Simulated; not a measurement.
## Bands by layer and vacuum level of the (110) face of CsCl-type AlCo (8-atom slab)

How far below the vacuum do the levels of the (110) face of CsCl-type AlCo (8-atom slab) lie, and where along the normal do they sit?

Calculated with an electronic-structure code; DFT, PBEsol, plane-wave PAW, scalar-relativistic; PAW set soft_1.

## (1) The structure

The cell holds 8 atoms: 4 Al and 4 Co. Its edges and angles: a = 2.819 Å, b = 3.987 Å, c = 21.981 Å, α = 90.0°, β = 90.0°, γ = 90.0°. It derives from AlCo. How the cell was made: stoichiometric; both faces alike; atoms in the cell: 8. Regions: L1, 2 atoms (1 Al and 1 Co); L2, 2 atoms (1 Al and 1 Co); L3, 2 atoms (1 Al and 1 Co); rest, 2 atoms (1 Al and 1 Co). Vacuum lies along c.

## (2) Relaxing the atoms

Levels and vacuum steps follow bond lengths, so the atoms are relaxed first. 4 atoms are held to stand for the bulk.

The input, input.yaml:

```yaml
crystal:
  lattice:
    - [2.81940321, 0.0, 0.0]
    - [0.0, 3.9872382574, 0.0]
    - [0.0, 0.0, 21.9808573861]
  atoms:
    - { symbol: Al, position: [1.0, 0.0, 0.636046954] }
    - { symbol: Co, position: [0.5, 0.5, 0.636046954], spin: 2.0 }
    - { symbol: Al, position: [1.0, 0.5, 0.545348985] }
    - { symbol: Co, position: [0.5, 0.0, 0.545348985], spin: 2.0 }
    - { symbol: Al, position: [1.0, 0.0, 0.454651015] }
    - { symbol: Co, position: [0.5, 0.5, 0.454651015], spin: 2.0 }
    - { symbol: Al, position: [1.0, 0.5, 0.363953046] }
    - { symbol: Co, position: [0.5, 0.0, 0.363953046], spin: 2.0 }
magnetization:
  spin_polarized: true
kpoints:
  mp_grid: { grid: [10, 8, 1] }
scf:
  occupations: { method: fermi_dirac, width: 0.05 }
  n_extra_bands: 8
hamiltonian:
  xc: pbesol
  pseudopotentials: { kind: paw, paw: { folder: soft_1 }, xc_functional: pbe }
output:
  forces: true
  write_potential: true
  volumetric_format: []
relax:
  f_tol: 0.03
  max_steps: 45
  constraints: [{ sites: [2, 3, 4, 5] }]
```

On the command line:

```sh
$ dft run input.yaml --threads 4 --pin off --max-ram 11264MiB --backend cpu --events-out ev --progress --plain --runs-dir out
```

Numbers of over 12 decimals in the logs are rounded to 6 here.

The program printed:

```text
Warning: the band count 48 (scf.n_extra_bands) hosts the net moment |M| = 8.0000 μB (N_el = 80) but caps the reachable moment at 2·n_bands − N_el = 16.0000 μB, below the 53 bands that the automatic rule leaves for it — a moment growing past the seed, or the majority channel's smearing tail, pins there with fewer empty majority states than that count leaves; raise or omit scf.n_extra_bands unless the cap is intended
scf.n_extra_bands = 8 over 40 filled bands (N_el = 80.0): the run solves 48 bands
Engine: dft, x86_64-unknown-linux-gnu
Pseudopotentials: kind: paw
Pseudopotential: Al, paw, valence charge 3, recommended cutoff 420 eV (normal), soft_1/Al.paw
Pseudopotential: Co, paw, valence charge 17, recommended cutoff 420 eV (normal), soft_1/Co.paw
Functional definition: PBEsol
  exchange = pbesol_x
  correlation = pbesol_c
Crystal: 8 atoms, lattice volume = 247.101 Å³
Basis set: ecut = 420 eV, 4837 PW (Γ), exchange–correlation on 40×54×300 points (8 copies of the dense FFT grid, shifted against one another)
Bands: 48, of which v1, the nominal top of the filled ones, is band 40 counted from 1 (39 counted from 0)
Symmetry: 8 space group operations
Space group: Pmma (ITA 51), of the structure as read, at distance tolerance 6.3e-5 Å
Magnetic group: BNS 51.289 (UNI 387), of the structure as read, at distance tolerance 6.3e-5 Å
k-points: 30 of 80
Non-local potential: Al, projectors of the file, l = 0: 2, l = 1: 2, l = 2: 1
Non-local potential: Co, projectors of the file, l = 0: 3, l = 1: 2, l = 2: 3, l = 3: 1
PAW form: soft (Blöchl's): semilocal exchange-correlation on the pseudo side does not see the compensation charge
PAW frozen core: Al, regenerated for the run's functional, and the local potential with it (the file was generated under x = pbe(κ = 0.804, μ = 0.219515), c = pbe(β = 0.066725))
PAW frozen core: Co, regenerated for the run's functional, and the local potential with it (the file was generated under x = pbe(κ = 0.804, μ = 0.219515), c = pbe(β = 0.066725))
PAW one-centre angular grid: Al, 110 points (default); XC on 64 Gauss nodes
PAW one-centre angular grid: Co, 590 points (default); XC on 64 Gauss nodes
Initial density: superposition of atomic densities (neutral atoms: chi_scale 0, normalization atom)
Starting moments: Σ|m| = 8 μB on 4 of 8 sites
Initial wavefunctions: pseudopotential atomic-orbital guess
Functional: x = pbesol(κ = 0.804, μ = 0.123457), c = pbesol(β = 0.046)
SCF iter   1: F=—  HF=-22466.407018 eV  |F-HF|=—  |Δ(HF+E_count)|=         —  Δρ=2.47e-2 (↑2.47e-2 ↓2.20e-2)  dr2=1.30e1  dr2_m=6.51e-1  M=6.011 μB ∫|m|=6.882 μB  β_m=0.30  ethr=3.10e-3  ⟨swp⟩=10.4  Hψ=15626  notcnv=0
Mixer restart at iter 1: flushing history
preconditioner: auto → LDOS  [metal: Δε(μ)=0.025 eV  Ē_g=5.430 eV  σ=0.050 eV  W_gap=0.12  n_scr=42 (ndim 8)  ℏωp=16.4 eV  f_vac=0.540  D(μ)=6.85/eV (n_scr^D=38)]
spin=Collinear: LDOS preconditioning applied to the charge; magnetization (m = ρ↑ − ρ↓) channel mixes plain (no charge-response kernel on spin).
SCF iter   2: F=—  HF=-22466.361171 eV  |F-HF|=—  |Δ(HF+E_count)|=   4.58e-2  Δρ=2.23e-2 (↑1.66e-2 ↓2.23e-2)  dr2=3.34e0  dr2_m=7.05e-1  M=5.485 μB ∫|m|=6.489 μB  β_m=0.52  ethr=3.10e-3  ⟨swp⟩=3.0  Hψ=4907  notcnv=0  defer=48
SCF iter   3: F=—  HF=-22469.820935 eV  |F-HF|=—  |Δ(HF+E_count)|=    3.46e0  Δρ=2.04e-2 (↑2.04e-2 ↓1.69e-2)  dr2=7.88e-2  dr2_m=7.73e-1  M=4.334 μB ∫|m|=5.545 μB  β_m=0.76  ethr=3.10e-3  ⟨swp⟩=3.9  Hψ=5682  notcnv=0  defer=50
SCF iter   4: F=—  HF=-22471.624174 eV  |F-HF|=—  |Δ(HF+E_count)|=         —  Δρ=4.58e-2 (↑4.58e-2 ↓4.47e-2)  dr2=7.58e-2  dr2_m=4.61e0  M=1.824 μB ∫|m|=2.955 μB  β_m=1.00  ethr=9.85e-5  ⟨swp⟩=4.0  Hψ=7729  notcnv=0  defer=58  κ⁻¹=1.8e-2(r=2)
SCF iter   5: F=—  HF=-22471.621976 eV  |F-HF|=—  |Δ(HF+E_count)|=   2.20e-3  Δρ=1.77e-2 (↑1.77e-2 ↓1.01e-2)  dr2=2.97e-1  dr2_m=4.21e-1  M=1.379 μB ∫|m|=2.153 μB  β_m=0.76  ethr=6.25e-5  ⟨swp⟩=4.6  Hψ=8045  notcnv=0  defer=60
SCF iter   6: F=—  HF=-22471.574565 eV  |F-HF|=—  |Δ(HF+E_count)|=   4.74e-2  Δρ=1.57e-2 (↑4.19e-3 ↓1.57e-2)  dr2=3.24e-1  dr2_m=1.85e-1  M=1.254 μB ∫|m|=1.854 μB  β_m=0.34  ethr=6.25e-5  ⟨swp⟩=3.4  Hψ=6834  notcnv=0  defer=69
SCF iter   7: F=—  HF=-22471.587563 eV  |F-HF|=—  |Δ(HF+E_count)|=   1.30e-2  Δρ=6.72e-3 (↑6.72e-3 ↓3.28e-3)  dr2=3.69e-2  dr2_m=5.51e-2  M=1.166 μB ∫|m|=1.685 μB  β_m=0.66  ethr=6.25e-5  ⟨swp⟩=3.4  Hψ=6710  notcnv=0  defer=50
SCF iter   8: F=—  HF=-22471.569775 eV  |F-HF|=—  |Δ(HF+E_count)|=   1.78e-2  Δρ=2.82e-3 (↑1.80e-3 ↓2.82e-3)  dr2=8.48e-3  dr2_m=9.67e-3  M=0.977 μB ∫|m|=1.337 μB  β_m=0.83  ethr=4.61e-5  ⟨swp⟩=2.1  Hψ=5085  notcnv=0  defer=52
SCF iter   9: F=—  HF=-22471.584500 eV  |F-HF|=—  |Δ(HF+E_count)|=   1.47e-2  Δρ=2.46e-3 (↑2.46e-3 ↓2.30e-3)  dr2=1.90e-3  dr2_m=1.25e-2  M=0.979 μB ∫|m|=1.318 μB  β_m=0.79  ethr=1.06e-5  ⟨swp⟩=3.6  Hψ=6862  notcnv=0  defer=52
SCF iter  10: F=—  HF=-22471.584973 eV  |F-HF|=—  |Δ(HF+E_count)|=   4.73e-4  Δρ=5.58e-4 (↑5.22e-4 ↓5.58e-4)  dr2=2.66e-4  dr2_m=5.97e-4  M=0.880 μB ∫|m|=1.153 μB  β_m=0.89  ethr=2.38e-6  ⟨swp⟩=2.8  Hψ=5962  notcnv=0  defer=52
SCF iter  11: F=—  HF=-22471.585126 eV  |F-HF|=—  |Δ(HF+E_count)|=   1.53e-4  Δρ=2.79e-4 (↑1.35e-4 ↓2.79e-4)  dr2=4.13e-4  dr2_m=4.33e-5  M=0.840 μB ∫|m|=1.096 μB  β_m=0.78  ethr=3.33e-7  ⟨swp⟩=2.7  Hψ=6033  notcnv=0  defer=52
SCF iter  12: F=—  HF=-22471.585109 eV  |F-HF|=—  |Δ(HF+E_count)|=   1.75e-5  Δρ=1.47e-4 (↑1.47e-4 ↓6.64e-5)  dr2=5.69e-5  dr2_m=1.22e-5  M=0.818 μB ∫|m|=1.068 μB  β_m=0.75  ethr=3.33e-7  ⟨swp⟩=2.5  Hψ=5233  notcnv=0  defer=52
SCF iter  13: F=—  HF=-22471.585121 eV  |F-HF|=—  |Δ(HF+E_count)|=   1.25e-5  Δρ=6.30e-5 (↑6.30e-5 ↓4.44e-5)  dr2=2.78e-6  dr2_m=6.01e-6  M=0.805 μB ∫|m|=1.051 μB  β_m=0.84  ethr=7.12e-8  ⟨swp⟩=2.6  Hψ=5332  notcnv=0  defer=52
SCF iter  14: F=—  HF=-22471.585127 eV  |F-HF|=—  |Δ(HF+E_count)|=   5.83e-6  Δρ=3.32e-5 (↑2.26e-5 ↓3.32e-5)  dr2=5.63e-7  dr2_m=1.62e-6  M=0.796 μB ∫|m|=1.039 μB  β_m=0.92  ethr=3.48e-9  ⟨swp⟩=3.1  Hψ=6485  notcnv=0  defer=52
SCF iter  15: F=-22471.585128 eV  HF=-22471.585129 eV  |F-HF|=1.37e-6  |Δ(HF+E_count)|=   2.13e-6  Δρ=2.02e-5 (↑2.02e-5 ↓1.05e-5)  dr2=1.45e-6  dr2_m=8.74e-8  M=0.790 μB ∫|m|=1.032 μB  ethr=7.04e-10  ⟨swp⟩=9.2  Hψ=25125  notcnv=0
SCF 1 converged in 15 iterations: F = -22471.585128 eV  dr2 = 1.45e-6
  greatest PAW one-centre occupation: 1.001 electrons in one spin orbital (limit 2), on the Co atom at site 7 (counted from 0), in its partial waves of l = 1
[...]
relax step   4: F+E_penalty+E_count = -22471.70889055 eV  Δ(F+E_penalty+E_count) = -3.707e-4 eV  max|allowed force component| = 4.277e-2 eV/Å  Δτ_max = 0.0170 Å  (13 SCF iters, accepted)
SCF iter   1: F=—  HF=-22471.708330 eV  |F-HF|=—  |Δ(HF+E_count)|=         —  Δρ=1.40e-3 (↑1.24e-3 ↓1.40e-3)  dr2=2.51e-3  dr2_m=3.76e-3  M=-0.005 μB ∫|m|=0.007 μB  β_m=0.65  ethr=6.12e-5  ⟨swp⟩=2.7  Hψ=5836  notcnv=0  defer=58
preconditioner: auto → LDOS  [metal: Δε(μ)=0.004 eV  Ē_g=4.910 eV  σ=0.050 eV  W_gap=0.02  n_scr=22 (ndim 8)  ℏωp=16.4 eV  f_vac=0.552  D(μ)=5.99/eV (n_scr^D=32)]
spin=Collinear: LDOS preconditioning applied to the charge; magnetization (m = ρ↑ − ρ↓) channel mixes plain (no charge-response kernel on spin).
SCF iter   2: F=—  HF=-22471.709419 eV  |F-HF|=—  |Δ(HF+E_count)|=   1.09e-3  Δρ=5.16e-4 (↑5.16e-4 ↓5.06e-4)  dr2=7.73e-4  dr2_m=4.72e-4  M=-0.005 μB ∫|m|=0.006 μB  β_m=0.51  ethr=3.14e-6  ⟨swp⟩=3.2  Hψ=6148  notcnv=0  defer=56
SCF iter   3: F=—  HF=-22471.709564 eV  |F-HF|=—  |Δ(HF+E_count)|=   1.45e-4  Δρ=2.88e-4 (↑2.88e-4 ↓2.82e-4)  dr2=1.87e-4  dr2_m=1.23e-4  M=-0.005 μB ∫|m|=0.006 μB  β_m=0.51  ethr=9.67e-7  ⟨swp⟩=2.3  Hψ=4919  notcnv=0  defer=58
SCF iter   4: F=—  HF=-22471.709565 eV  |F-HF|=—  |Δ(HF+E_count)|=   8.67e-7  Δρ=5.55e-5 (↑5.55e-5 ↓5.41e-5)  dr2=3.10e-5  dr2_m=3.11e-6  M=-0.004 μB ∫|m|=0.005 μB  β_m=0.48  ethr=2.34e-7  ⟨swp⟩=2.2  Hψ=4469  notcnv=0  defer=58
SCF iter   5: F=—  HF=-22471.709569 eV  |F-HF|=—  |Δ(HF+E_count)|=   3.82e-6  Δρ=1.58e-5 (↑1.58e-5 ↓1.58e-5)  dr2=2.15e-6  dr2_m=1.99e-7  M=-0.004 μB ∫|m|=0.005 μB  β_m=0.46  ethr=3.88e-8  ⟨swp⟩=3.0  Hψ=5121  notcnv=0  defer=58
SCF iter   6: F=—  HF=-22471.709570 eV  |F-HF|=—  |Δ(HF+E_count)|=   1.03e-6  Δρ=9.91e-6 (↑5.70e-6 ↓9.91e-6)  dr2=5.73e-7  dr2_m=9.20e-8  M=-0.004 μB ∫|m|=0.005 μB  β_m=0.51  ethr=2.69e-9  ⟨swp⟩=2.1  Hψ=4306  notcnv=0  defer=58
SCF iter   7: F=—  HF=-22471.709570 eV  |F-HF|=—  |Δ(HF+E_count)|=   7.64e-7  Δρ=9.50e-6 (↑7.49e-6 ↓9.50e-6)  dr2=1.01e-7  dr2_m=1.56e-7  M=-0.003 μB ∫|m|=0.004 μB  β_m=0.75  ethr=7.16e-10  ⟨swp⟩=2.2  Hψ=4066  notcnv=0  defer=58
SCF iter   8: F=—  HF=-22471.709571 eV  |F-HF|=—  |Δ(HF+E_count)|=   3.52e-7  Δρ=1.00e-5 (↑7.29e-6 ↓1.00e-5)  dr2=3.97e-8  dr2_m=1.67e-7  M=-0.003 μB ∫|m|=0.004 μB  β_m=0.88  ethr=1.27e-10  ⟨swp⟩=2.4  Hψ=4965  notcnv=0  defer=58
SCF iter   9: F=—  HF=-22471.709571 eV  |F-HF|=—  |Δ(HF+E_count)|=   1.40e-7  Δρ=8.39e-6 (↑8.39e-6 ↓4.65e-6)  dr2=1.03e-7  dr2_m=6.86e-8  M=-0.001 μB ∫|m|=0.002 μB  β_m=0.93  ethr=4.96e-11  ⟨swp⟩=3.0  Hψ=6581  notcnv=0  defer=58
SCF iter  10: F=—  HF=-22471.709571 eV  |F-HF|=—  |Δ(HF+E_count)|=   1.96e-9  Δρ=3.47e-6 (↑3.47e-6 ↓2.17e-6)  dr2=9.14e-8  dr2_m=3.17e-9  M=-0.000 μB ∫|m|=0.000 μB  β_m=0.75  ethr=4.96e-11  ⟨swp⟩=2.9  Hψ=6032  notcnv=0  defer=58
iter 11 did not close the SCF: its close was put off for a magnetic moment that had not settled (scf_convergence_deferred on its scf_iter line)
SCF iter  11: F=-22471.709571 eV  HF=-22471.709571 eV  |F-HF|=1.54e-8  |Δ(HF+E_count)|=   1.83e-8  Δρ=6.52e-7 (↑4.26e-7 ↓6.52e-7)  dr2=2.97e-9  dr2_m=3.23e-10  M=-0.000 μB ∫|m|=0.000 μB  β_m=0.74  ethr=4.96e-11  ⟨swp⟩=8.0  Hψ=20852  notcnv=0
SCF iter  12: F=-22471.709571 eV  HF=-22471.709571 eV  |F-HF|=2.51e-9  |Δ(HF+E_count)|=   1.35e-8  Δρ=3.72e-7 (↑3.23e-7 ↓3.72e-7)  dr2=1.37e-9  dr2_m=4.28e-11  M=0.000 μB ∫|m|=0.000 μB  ethr=3.71e-12  ⟨swp⟩=6.9  Hψ=18244  notcnv=0
the starting moments were not kept: the SCF closed with an absolute magnetisation of 5.4e-5 μB, where they sum to 8 μB in size (4 sites). That is at most 0.1 of that sum. Measured as dr2_m measures the in/out step, that magnetisation stands 1.0e-9 eV from none, at or under the dr2_threshold of 1.0e-7 eV: it is no larger than a step whose dr2_m would equal this threshold.
SCF 5 converged in 12 iterations: F = -22471.709571 eV  dr2 = 1.37e-9
relax step   5: F+E_penalty+E_count = -22471.70957089 eV  Δ(F+E_penalty+E_count) = -6.803e-4 eV  max|allowed force component| = 2.606e-3 eV/Å  Δτ_max = 0.0109 Å  (12 SCF iters, accepted)
NSCF: frozen V_eff on 30 k-points
the band table was solved once a step of the walk had ended and its energy, with any forces and stress, was formed, with the checks that follow a solve (14713 applications of the Hamiltonian). They found nothing against the state; the energy, forces and stress were not computed again (output.eigenvalues in the input reference)
WARN: The output density's exchange-correlation potential varies sharply where the density is thin. Do not read a vacuum level from v_tot or v_xc, or from such a field of the output density. On a cell that repeats whose density bears no net charge and no dipole along the vacuum's axis use v_es (v_loc + v_h of the components); under efield.dipole_correction with no amplitude use v_es + v_field, which holds any externa [...]
SCF converged after 12 iterations
Magnetization: 0.0000 μB (40.0000 up, 40.0000 down)
Absolute magnetization: 0.0001 μB (∫|ρ↑−ρ↓|, with the PAW one-centre terms)
Spin contamination: 0.0000 ħ² per cell (⟨S²⟩ above its minimum at these occupations)
Per-site moments (μB) at R_I (Å): [(1.8232141322826463e-7, 1.010176), (1.3566728918747329e-5, 0.981256), (-3.486701620380736e-7, 0.981256), (6.160722912367721e-6, 1.007191), (-3.486701618721047e-7, 0.981256), (6.1607229127521215e-6, 1.007191), (1.823214130474442e-7, 1.010176), (1.3566728918557638e-5, 0.981256)]
Free energy (F): -22471.709571 eV
Harris-Foulkes:  -22471.709571 eV  (|F-HF|=2.51e-9)
Internal energy: -22471.661606 eV  (E = F + TS)
E sigma→0 (E₀):  -22471.685588 eV
Entropy (-TS):   -0.047965 eV (-5.996 meV/atom)
Fermi energy:    2.214149 eV
--- Per-component energies (eV) ---
  E_band       = -2069.657871
  E_kinetic    = 1281.974968
  E_local      = -93489.282837  (includes V_loc(G=0)·N_el)
  E_nonlocal   = 1802.950571
  E_hartree    = 45598.990767
  E_xc         = -519.893981
  E_vxc        = -595.565285  (∫ρ·V_xc dr)
  E_paw        = -8003.151818  (= ΣΔE_a)
  E_vpaw       = -2267.714767  (= ΣTr[D̂ρ^β])
  E_aug_tail   = -0.000051  (compensation charges beyond the density's cutoff)
  E_ewald      = 30855.920540
  E_core_change = 0.830235  (= ΣΔE_core)
  E_smearing   = -0.047965  (= −TS)
  E_closure    = 0.000000  (closes the sum)
  Σ components = -22471.709571   (vs F -22471.709571, Δ=0.00e0)
--- Forces (eV/Å), atoms counted from 1 ---
  atom   1  Al     0.00000000     0.00000000     0.00260566
  atom   2  Co     0.00000000     0.00000000    -0.00092663
  atom   3  Al     0.00000000     0.00000000    -0.06400186
  atom   4  Co     0.00000000     0.00000000    -0.03349426
  atom   5  Al     0.00000000     0.00000000     0.06400186
  atom   6  Co     0.00000000     0.00000000     0.03349426
  atom   7  Al     0.00000000     0.00000000    -0.00260566
  atom   8  Co     0.00000000     0.00000000     0.00092663
  max |Σ_I F_I| component: 3.47e-18 eV/Å
--- Band table (eV; the first three rows and the last of 60) ---
  k-point 0 ↑: bands = [... 36 lower, 1.7598, 1.7666, 1.7849, 1.7955, 1.8730, 1.8861, 3.3683, 5.1953, ... 4 higher]
  k-point 1 ↑: bands = [... 36 lower, 1.7209, 1.7364, 1.8112, 1.8456, 1.8584, 1.8829, 3.0569, 4.3329, ... 4 higher]
  k-point 2 ↑: bands = [... 36 lower, 1.6654, 1.8241, 1.8427, 1.8666, 1.9256, 1.9428, 3.0279, 3.4662, ... 4 higher]
  k-point 29 ↓: bands = [... 36 lower, 1.4525, 1.4525, 1.9824, 1.9824, 2.4213, 2.4213, 2.8061, 2.8061, ... 4 higher]
--- Relaxed structure (5 steps of the walk, 5 accepted, 0 SCFs on fresh bases) ---
  F+E_penalty+E_count = -22471.70957089 eV   max|allowed force component| = 2.606e-3 eV/Å
  atoms:
    - { symbol: Al, position: [1.0, 0, 0.641079] }
    - { symbol: Co, position: [0.5, 0.5, 0.632520] }
    - { symbol: Al, position: [1.0, 0.5, 0.545348985] }
    - { symbol: Co, position: [0.5, 0.0, 0.545348985] }
    - { symbol: Al, position: [1.0, 0.0, 0.454651015] }
    - { symbol: Co, position: [0.5, 0.5, 0.454651015] }
    - { symbol: Al, position: [1.0, 0.5, 0.358921] }
    - { symbol: Co, position: [0.5, 0, 0.367480] }
```

Wall time 4.2 min (4 threads of Intel Xeon at 2.50GHz (Skylake/Cascade Lake), shared host); peak memory 1 GiB; 15 min of CPU time.

The steps of the relaxation:

| step | energy less that of the first step (eV) | largest force component (eV/Å) |
| --- | --- | --- |
| 1 | 0.0000 | 0.6509 |
| 2 | -0.0766 | 0.4189 |
| 3 | -0.1234 | 0.0960 |
| 4 | -0.1238 | 0.0428 |
| 5 | -0.1244 | 0.0026 |

The run keeps the 8 symmetry operations that it works with, so distortions that break them were not tested.

The atoms that moved most (Å):

| atom | dx | dy | dz | length |
| --- | --- | --- | --- | --- |
| Al1 | 0.000 | 0.000 | 0.111 | 0.111 |
| Al7 | 0.000 | 0.000 | -0.111 | 0.111 |
| Co8 | 0.000 | 0.000 | 0.078 | 0.078 |
| Co2 | 0.000 | 0.000 | -0.078 | 0.078 |

Numbers from this step:

```
free energy               : -22471.7096 eV
energy at zero smearing   : -22471.6856 eV
smearing term TS          : 0.04797 eV
Fermi energy              : 2.214 eV
symmetry operations       : 8
work function, upper face : 4.943 eV
work function, lower face : 4.943 eV
```

The relaxation ends 16 meV an atom lower, with a largest force component of 0.0026 eV/Å on the free atoms. No moment survives the cycle: this start ends non-magnetic.

(Continued in part 2 of 3.)

[Logs are printed without paths, hosts, clocks, repeated set-up lines and the standing remarks that a program may print on its own settings, such as how far it seeks lower states.]

[Hosts, paths, dates, database ids (printed as entryN), source tags and the programs' standing remarks are cut or masked in the printed files.]

[Maps of the electrostatic potential energy from the program leave out the sawtooth potential of an applied field or a dipole correction, so their vacuum need not be flat; work functions include it.]
